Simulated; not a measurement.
# KSbO3 (R-3): O_i (6-fold void), q = −2

How does the lattice of KSbO3 (R-3) respond to O_i (6-fold void) at charge −2, and which states lie at the filling edge? The model is a cell of 40 host atoms with 1 O put in.

Main program and level: unnamed code; plane-wave PAW DFT, PBEsol, r2SCAN and LDA; relaxation and single points of a defect supercell at fixed charge in a uniform background.

Most raw output is cut from this account.

**1. The structure**

The cell holds 41 atoms: 8 K, 8 Sb and 25 O. Cell: a = 10.831 Å, b = 10.831 Å, c = 6.832 Å, α = 66.7°, β = 66.7°, γ = 60.0°. It derives from KSbO3 (space group R-3). Nearest the centre at fractional (1.000, 0.000, 0.000): O41 at 0.00 Å, O20 at 2.53 Å, O29 at 2.53 Å, O8 at 2.53 Å, O15 at 2.53 Å, O37 at 2.53 Å, O26 at 2.53 Å, Sb4 at 2.99 Å. The cell carries charge −2.

The host's dielectric constants go in as inputs: (3.51, 3.51, 2.80) for the electrons alone, (8.56, 8.56, 6.04) with the ions, computed on the host (DFPT, PBEsol).

The cell's shortest repeat is 6.8 Å.

The total moment is held at 2 μB.

**2. Geometry, PBEsol**

Each atom starts 0.03 Å or so off its site in a random direction: a symmetric start keeps its symmetry, and would miss off-centre moves and Jahn–Teller distortions. Forces are taken at the zone centre alone. The cell holds 2 electrons more than the neutral one, with a uniform background that keeps it neutral on the whole. The moment is locked at 2 μB to get this spin state; other moments, where tried, are runs of their own.

The input, qm2_M2.relax/input.yaml:

```yaml
crystal:
  lattice:
    - [-5.41551579, 9.3799485, -3.0e-08]
    - [-10.83103158, 0.0, 0.0]
    - [-2.7077579, 1.56332477, 6.0750516]
  atoms:
    - { symbol: K, position: [0.17978212, 0.17978212, 0.92130725] }
    - { symbol: K, position: [0.32021788, 0.32021788, 0.07869275] }
    - { symbol: Sb, position: [0.41805663, 0.41805663, 0.49166023] }
    - { symbol: Sb, position: [0.08194337, 0.08194337, 0.50833977] }
    - { symbol: O, position: [0.0837202, 0.27891697, 0.3106455] }
    - { symbol: O, position: [0.4162798, 0.22108303, 0.6893545] }
    - { symbol: O, position: [0.27891697, 0.48204007, 0.3106455] }
    - { symbol: O, position: [0.22108303, 0.01795993, 0.6893545] }
    - { symbol: O, position: [0.48204007, 0.0837202, 0.3106455] }
    - { symbol: O, position: [0.01795993, 0.4162798, 0.6893545] }
    - { symbol: K, position: [0.17978212, 0.67978212, 0.92130725] }
    - { symbol: K, position: [0.32021788, 0.82021788, 0.07869275] }
    - { symbol: Sb, position: [0.41805663, 0.91805663, 0.49166023] }
    - { symbol: Sb, position: [0.08194337, 0.58194337, 0.50833977] }
    - { symbol: O, position: [0.0837202, 0.77891697, 0.3106455] }
    - { symbol: O, position: [0.4162798, 0.72108303, 0.6893545] }
    - { symbol: O, position: [0.27891697, 0.98204007, 0.3106455] }
    - { symbol: O, position: [0.22108303, 0.51795993, 0.6893545] }
    - { symbol: O, position: [0.48204007, 0.5837202, 0.3106455] }
    - { symbol: O, position: [0.01795993, 0.9162798, 0.6893545] }
    - { symbol: K, position: [0.67978212, 0.17978212, 0.92130725] }
    - { symbol: K, position: [0.82021788, 0.32021788, 0.07869275] }
    - { symbol: Sb, position: [0.91805663, 0.41805663, 0.49166023] }
    - { symbol: Sb, position: [0.58194337, 0.08194337, 0.50833977] }
    - { symbol: O, position: [0.5837202, 0.27891697, 0.3106455] }
    - { symbol: O, position: [0.9162798, 0.22108303, 0.6893545] }
    - { symbol: O, position: [0.77891697, 0.48204007, 0.3106455] }
    - { symbol: O, position: [0.72108303, 0.01795993, 0.6893545] }
    - { symbol: O, position: [0.98204007, 0.0837202, 0.3106455] }
    - { symbol: O, position: [0.51795993, 0.4162798, 0.6893545] }
    - { symbol: K, position: [0.67978212, 0.67978212, 0.92130725] }
    - { symbol: K, position: [0.82021788, 0.82021788, 0.07869275] }
    - { symbol: Sb, position: [0.91805663, 0.91805663, 0.49166023] }
    - { symbol: Sb, position: [0.58194337, 0.58194337, 0.50833977] }
    - { symbol: O, position: [0.5837202, 0.77891697, 0.3106455] }
    - { symbol: O, position: [0.9162798, 0.72108303, 0.6893545] }
    - { symbol: O, position: [0.77891697, 0.98204007, 0.3106455] }
    - { symbol: O, position: [0.72108303, 0.51795993, 0.6893545] }
    - { symbol: O, position: [0.98204007, 0.5837202, 0.3106455] }
    - { symbol: O, position: [0.51795993, 0.9162798, 0.6893545] }
    - { symbol: O, position: [1.0, 0.0, 0.0] }
  host:
    repeats: [2, 2, 1]
    atoms:
      - { symbol: K, position: [0.35956425, 0.35956425, 0.92130725] }
      - { symbol: K, position: [0.64043575, 0.64043575, 0.07869275] }
      # ... 8 more atoms of the perfect host
total_charge: -2
basis:
  ecutwfc: 420
  xc_grid: 2
hamiltonian:
  xc: pbesol
kpoints:
  mp_grid: { grid: [1, 1, 1] }
magnetization:
  spin_polarized: true
  initial_magnetization: 2
  spin_locking: { lock_magnetization: hard }
scf:
  occupations: { method: fixed }
  max_iter: 100
output:
  forces: true
  charged_corrections:
    epsilon: [3.51, 3.51, 2.8]
    static_epsilon: [8.56, 8.56, 6.04]
    defect_position: [1.0, 0.0, 0.0]
relax:
  f_tol: 0.03
  max_steps: 80
  random_displacement: { amplitude: 0.03, seed: 129 }
checkpoint:
  write: "../qm2_M2.relax.run"
  compress: false
  write_wavefunctions: true
  write_every: 100000
```

The run is started by

```sh
$ dft run input.yaml --threads 4 --pin off --max-ram 6594MiB --backend cpu --events-out ev --progress --plain --runs-dir out
```

Wall time 1.8 min (4 threads of Arm Neoverse V2, shared host); peak memory 1.1 GiB; 7.1 min of CPU time.

Relaxation path:

| step | energy less that of the first step (eV) | largest force component (eV/Å) |
| --- | --- | --- |
| 1 | 0.0000 | 1.4504 |
| 2 | -0.7215 | 0.6403 |
| 3 | -0.8570 | 0.1558 |
| 4 | -0.8802 | 0.0974 |
| 5 | -0.8934 | 0.0601 |
| 6 | -0.9026 | 0.0939 |
| 7 | -0.9199 | 0.3168 |
| 8 | -0.9439 | 0.4370 |
| 9 | -1.0916 | 0.7022 |
| 10 | -1.3533 | 0.4691 |
| 11 | -1.4375 | 1.7938 |
| 12 | -1.5311 | 0.4386 |
| 13 | -1.6047 | 0.2821 |
| 14 | -1.6190 | 0.3375 |
| 15 | -1.6270 | 0.1240 |
| 16 | -1.6318 | 0.1935 |
| 17 | -1.6358 | 0.0437 |
| 18 | -1.6366 | 0.0067 |

The atoms that moved most (Å, from the sites as typed, ahead of the random displacement):

| atom | dx | dy | dz | length |
| --- | --- | --- | --- | --- |
| O41 | -0.030 | 1.071 | -1.016 | 1.477 |
| O8 | -0.804 | 0.137 | -0.648 | 1.042 |
| O17 | 0.177 | -0.030 | 0.221 | 0.285 |
| O9 | 0.049 | 0.183 | -0.166 | 0.252 |
| Sb4 | 0.004 | 0.036 | 0.247 | 0.249 |
| O20 | 0.143 | -0.094 | 0.105 | 0.201 |
| K2 | 0.060 | -0.080 | 0.165 | 0.193 |
| O5 | 0.107 | -0.128 | 0.019 | 0.168 |

The largest force component ends at 0.0067 eV/Å, within the tolerance of 0.03 eV/Å. The energy fell by 1.64 eV, counted from the randomly displaced start.

Neighbours of O41 at the end:

| atom | distance (Å) |
| --- | --- |
| Sb4 | 2.012 |
| O8 | 2.120 |
| O20 | 2.472 |
| K12 | 2.561 |
| K1 | 2.728 |
| K11 | 2.784 |
| O26 | 2.805 |
| O16 | 2.937 |
| Sb13 | 2.966 |

Among the atoms that came to bonding distance: Sb4–O41 2.01 Å (from 2.99).

**3. Single point**

The relaxed structure is kept and the sampling changed to a 2×2×2 shifted mesh. This run also reports how far each state near the gap is spread, and the spin density at the nuclei.

The sampling is now a 2×2×2 shifted mesh.

The input, qm2_M2.point/input.yaml:

```yaml
crystal:
  checkpoint: "../qm2_M2.relax.run"
  host: checkpoint
total_charge: -2
basis:
  ecutwfc: 420
  xc_grid: 2
hamiltonian:
  xc: pbesol
kpoints:
  mp_grid: { grid: [2, 2, 2], shift: [0.5, 0.5, 0.5] }
magnetization:
  spin_polarized: true
  initial_magnetization: 2
  spin_locking: { lock_magnetization: hard }
scf:
  occupations: { method: fermi_dirac, width: 0.01 }
  max_iter: 100
output:
  forces: true
  eigenvalues: true
  charged_corrections:
    epsilon: [3.51, 3.51, 2.8]
    static_epsilon: [8.56, 8.56, 6.04]
    defect_position: [1.0, 0.0, 0.0]
  eigenstates: { localisation: true }
  populations: true
  efg: {}
checkpoint:
  read: "../qm2_M2.relax.run"
  write: "../qm2_M2.point.run"
  compress: false
  write_wavefunctions: false
  write_every: 100000
```

Wall time 71 s (4 threads); peak memory 2.8 GiB.

Under PBEsol at a 2×2×2 shifted mesh the largest force component on this structure is 0.11 eV/Å, so it isn't at rest in these settings.

States next to the filling edge at the first k-point, on the run's own zero (eigenstates.tsv). The participation number counts the atoms that a state is spread over, of 41; bands count from 0.

| spin | band | energy (eV) | occupation | participation | largest share on | share |
| --- | --- | --- | --- | --- | --- | --- |
| down | 165 | 5.494 | 1.00 | 15.2 | O29 | 0.16 |
| down | 166 | 5.527 | 1.00 | 5.9 | O29 | 0.33 |
| down | 167 | 5.641 | 1.00 | 8.4 | O29 | 0.23 |
| down | 168 | 5.684 | 1.00 | 10.4 | O8 | 0.17 |
| down | 169 | 6.019 | 1.00 | 5.5 | O8 | 0.35 |
| down | 170 | 6.247 | 1.00 | 2.2 | O41 | 0.66 |
| down | 171 | 8.100 | 0.00 | 2.5 | O41 | 0.52 |
| down | 172 | 8.827 | 0.00 | 36.2 | Sb3 | 0.04 |
| down | 173 | 10.020 | 0.00 | 30.2 | Sb3 | 0.06 |
| down | 174 | 10.195 | 0.00 | 27.1 | Sb24 | 0.08 |
| down | 175 | 10.284 | 0.00 | 24.9 | Sb4 | 0.11 |
| up | 167 | 5.517 | 1.00 | 11.3 | O20 | 0.16 |
| up | 168 | 5.567 | 1.00 | 10.4 | O29 | 0.21 |
| up | 169 | 5.796 | 1.00 | 6.8 | O8 | 0.30 |
| up | 170 | 5.910 | 1.00 | 3.1 | O41 | 0.56 |
| up | 171 | 6.615 | 1.00 | 2.9 | O41 | 0.42 |
| up | 172 | 8.735 | 1.00 | 36.0 | Sb3 | 0.04 |
| up | 173 | 9.926 | 0.00 | 30.1 | Sb3 | 0.06 |
| up | 174 | 10.110 | 0.00 | 28.9 | Sb24 | 0.07 |
| up | 175 | 10.194 | 0.00 | 27.2 | Sb4 | 0.09 |
| up | 176 | 10.679 | 0.00 | 21.8 | Sb13 | 0.10 |
| up | 177 | 10.722 | 0.00 | 29.6 | Sb3 | 0.07 |

Under PBEsol at the first k-point of a 2×2×2 shifted mesh, the highest filled state is spin up, spread over 36 of 41 atoms, and the lowest empty one, 0.63 eV below it, is spin down, spread over 2 of 41 atoms.

Löwdin populations of the atoms near the centre, and their excess over far atoms of the same element, which can also hold differences between inequivalent host sites (the log counts sites from 0):

| atom | distance from the centre (Å) | electrons | excess |
| --- | --- | --- | --- |
| O41 | 1.48 | 6.760 | -0.156 |
| O37 | 2.47 | 6.915 | -0.002 |
| O26 | 2.55 | 6.915 | -0.002 |
| O20 | 2.56 | 6.921 | 0.004 |
| O15 | 2.60 | 6.909 | -0.008 |
| O29 | 2.65 | 6.915 | -0.001 |
| Sb4 | 2.74 | 12.909 | -0.012 |
| Sb33 | 3.01 | 12.891 | -0.031 |

The largest moments in the atoms' spheres: O41 0.53, O8 0.37, O9 0.04, O19 0.03, O6 0.03, O30 0.03 μB.

Contact couplings A = (2/3) μ0 ge μB gN μN ρs / (2S h), for each element's most abundant magnetic isotope:

| atom | isotope | distance from the centre (Å) | contact spin density (e/Å³) | A (MHz) |
| --- | --- | --- | --- | --- |
| Sb3 | 121Sb | 6.18 | 16.3 | 1302.3 |
| Sb34 | 121Sb | 6.12 | 15.8 | 1261.0 |
| Sb24 | 121Sb | 4.38 | 12.9 | 1029.1 |
| Sb14 | 121Sb | 4.44 | 10.4 | 830.9 |
| Sb13 | 121Sb | 4.44 | 10.2 | 817.5 |
| Sb23 | 121Sb | 4.38 | 9.54 | 761.1 |
| Sb4 | 121Sb | 2.74 | 6.79 | 542.0 |
| Sb33 | 121Sb | 3.01 | 5.18 | 413.2 |
| O30 | 17O | 5.52 | 0.765 | -34.3 |
| O19 | 17O | 5.40 | 0.713 | -32.0 |

**4. Single point, r2SCAN**

r2SCAN on the same structure is run to see how far the result rests on the functional, though not on the errors that semilocal functionals share; the sampling changes too, to the zone centre alone, so differences hold both changes.

The sampling is now the zone centre alone.

The input, qm2_M2.r2scan/input.yaml:

```yaml
crystal:
  checkpoint: "../qm2_M2.relax.run"
  host: checkpoint
total_charge: -2
basis:
  ecutwfc: 500
  xc_grid: 2
hamiltonian:
  xc: r2scan
kpoints:
  mp_grid: { grid: [1, 1, 1] }
magnetization:
  spin_polarized: true
  initial_magnetization: 2
  spin_locking: { lock_magnetization: hard }
scf:
  occupations: { method: fermi_dirac, width: 0.01 }
  max_iter: 100
output:
  forces: true
  eigenvalues: true
  charged_corrections:
    epsilon: [3.51, 3.51, 2.8]
    static_epsilon: [8.56, 8.56, 6.04]
    defect_position: [1.0, 0.0, 0.0]
checkpoint:
  write: "../qm2_M2.r2scan.run"
  compress: false
  write_wavefunctions: false
  write_every: 100000
```

The job ended after 22 s (4 threads; peak memory 1.5 GiB; 86 s of CPU time).

Under r2SCAN at the zone centre alone the largest force component on this structure is 0.31 eV/Å, so it isn't at rest in these settings. Filled and empty levels lie 0.00 eV apart, against -0.21 eV under PBEsol at the same k-points.

The largest moments in the atoms' spheres: O41 0.59, O8 0.36, O9 0.03, O19 0.02, O6 0.02, Sb3 0.02 μB.

**5. Single point on the relaxed structure, LDA**

LDA on the same structure is run to see how far the result rests on the functional, though not on the errors that semilocal functionals share.

qm2_M2.lda/input.yaml, as its differences from qm2_M2.r2scan/input.yaml of step 4:

```diff
@@ -5,6 +5,6 @@
 basis:
-  ecutwfc: 500
+  ecutwfc: 420
   xc_grid: 2
 hamiltonian:
-  xc: r2scan
+  xc: lda
 kpoints:
@@ -26,3 +26,3 @@
 checkpoint:
-  write: "../qm2_M2.r2scan.run"
+  write: "../qm2_M2.lda.run"
   compress: false
```

Elapsed: 11 s, on 4 threads; peak memory 1 GiB.

Under LDA at the zone centre alone the largest force component on this structure is 0.21 eV/Å, so it isn't at rest in these settings.

The largest moments in the atoms' spheres: O41 0.53, O8 0.38, O9 0.04, O19 0.02, O20 0.02, O6 0.02 μB.

Against step 4 (now LDA and cutoff 420 eV), the absolute moment goes from 2.20 to 2.08 μB.

**6. Outcome**

```yaml
charge: −2
total_moment: 2.00 μB, locked in the input
energy_over_the_lowest_state_of_this_charge_uncorrected: 1.78 eV
energy_gained_in_the_first_finished_relaxation_of_this_state_as_set_up: 1.64 eV, from the start as set up
largest_displacement_from_the_places_given_at_the_start_pbesol: 1.48 Å
neighbours_of_o41_pbesol: Sb 2.01, O 2.12, O 2.47, K 2.56, K 2.73, K 2.78, O 2.81 Å
highest_filled_state_at_the_first_k_point: spin up, spread over 36 of 41 atoms
lowest_empty_state_at_the_first_k_point: 0.63 eV below it, spin down, spread over 2 of 41 atoms
largest_moment_in_an_atom_s_sphere: 0.53 μB on O41
largest_contact_hyperfine_coupling: 1302 MHz (121Sb, Sb3)
largest_moment_in_an_atom_s_sphere: 0.59 μB on O41
largest_moment_in_an_atom_s_sphere: 0.53 μB on O41
```

At charge −2 the cell relaxes by 1.64 eV from its start (a figure that depends in part on that start) in its first finished relaxation; after the last one (PBEsol) atoms stand up to 1.48 Å from the places given at the start; at the first k-point the highest filled state is spread over 36 of 41 atoms and the lowest empty one lies 0.63 eV below it. Another run of this charge, with another spin or start, lies 1.78 eV lower under PBEsol at a 2×2×2 shifted mesh, so this is not the ground state. The energy fell by 1.637 eV from the randomly displaced start; against the sites as typed, O41 ends farthest off, by 1.48 Å. O41 ends 1.48 Å from where it was put, so the defect's name tells the start alone. Under PBEsol at a 2×2×2 shifted mesh the largest force component on this structure is 0.11 eV/Å, so it isn't at rest in these settings. Under r2SCAN at the zone centre alone the largest force component on this structure is 0.31 eV/Å, so it isn't at rest in these settings. Keep in mind: the images are only 6.8 Å apart; PBEsol makes the gap too small and tends to spread out bound carriers; spin–orbit coupling, which can matter with heavy atoms, is left out; force components of up to 0.11 eV/Å remain in a run at the final settings.

[Logs are printed without paths, hosts, clocks, repeated set-up lines and the standing remarks that a program may print on its own settings, such as how far it seeks lower states.]

[Hosts, paths, dates, database ids (printed as entryN), source tags and the programs' standing remarks are cut or masked in the printed files.]

[A defect's name tells the site on which it was built; relaxed atoms can leave that site.]

[For some hosts the program warned that the k-mesh of the response run may be too coarse for force constants and the static dielectric constant; such warnings are not shown here.]
